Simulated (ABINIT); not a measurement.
An input for ABINIT 10.8.3 (Sr2GaSbO6 (Fm-3m)):

```
acell 3*1.0 Angstrom
rprim 
  -0.000000000000 3.988719000000 3.988719000000
  3.988719000000 0.000000000000 3.988719000000
  3.988719000000 3.988719000000 0.000000000000
ntypat 4
znucl 38 31 51 8
natom 10
typat 1 1 2 3 4 4 4 4 4 4
xred 
  0.250000000000 0.250000000000 0.250000000000
  0.750000000000 0.750000000000 0.750000000000
  0.000000000000 0.000000000000 0.000000000000
  0.500000000000 0.500000000000 0.500000000000
  0.749888000000 0.250112000000 0.749888000000
  0.250112000000 0.250112000000 0.749888000000
  0.749888000000 0.749888000000 0.250112000000
  0.749888000000 0.250112000000 0.250112000000
  0.250112000000 0.749888000000 0.250112000000
  0.250112000000 0.749888000000 0.749888000000
pp_dirpath "pseudos"
pseudos "Sr.upf, Ga.upf, Sb.upf, O.upf"
ecut 36
ngkpt 2 2 2
nshiftk 1
shiftk 0 0 0
kptopt 1
chksymbreak 0
istwfk *1
occopt 1
irdwfk 1
optdriver 3
nband 175
ecuteps 5
inclvkb 2
awtr 1
symchi 1
gwcalctyp 1
nfreqre 0
nfreqim 4
gwrpacorr 1
indata_prefix "in"
outdata_prefix "out"
tmpdata_prefix "tmp"
```

```sh
OMP_NUM_THREADS=1 mpirun -n 4 abinit run.abi > log
```

**Question.** How long will it take on 4 MPI ranks of Arm Neoverse V2, shared host, and how much memory?

It took 67 s; on shared hardware allow 34 s to 2.2 min. Peak host memory was 1.8 GiB.

[Paths, hosts, dates, memory and timing lines, banners, echoed tables and standing remarks are left out of the program output.]

[Logs are printed without paths, hosts, clocks, repeated set-up lines and the standing remarks that a program may print on its own settings, such as how far it seeks lower states.]

[Runs of the session that timed out or met a known fault of the program may be left out.]

[Hosts, paths, dates, database ids (printed as entryN), source tags and the programs' standing remarks are cut or masked in the printed files.]

[G0W0 gaps are taken among the corrected bands and points alone; a level outside them can change the order at an edge.]

[Where the unnamed code stands beside ABINIT at settings called matched, ABINIT's density can come from a denser mesh and the files from another edition; pairs whose starting gaps differed by over 0.03 eV were left out, so agreement reads better than it is.]
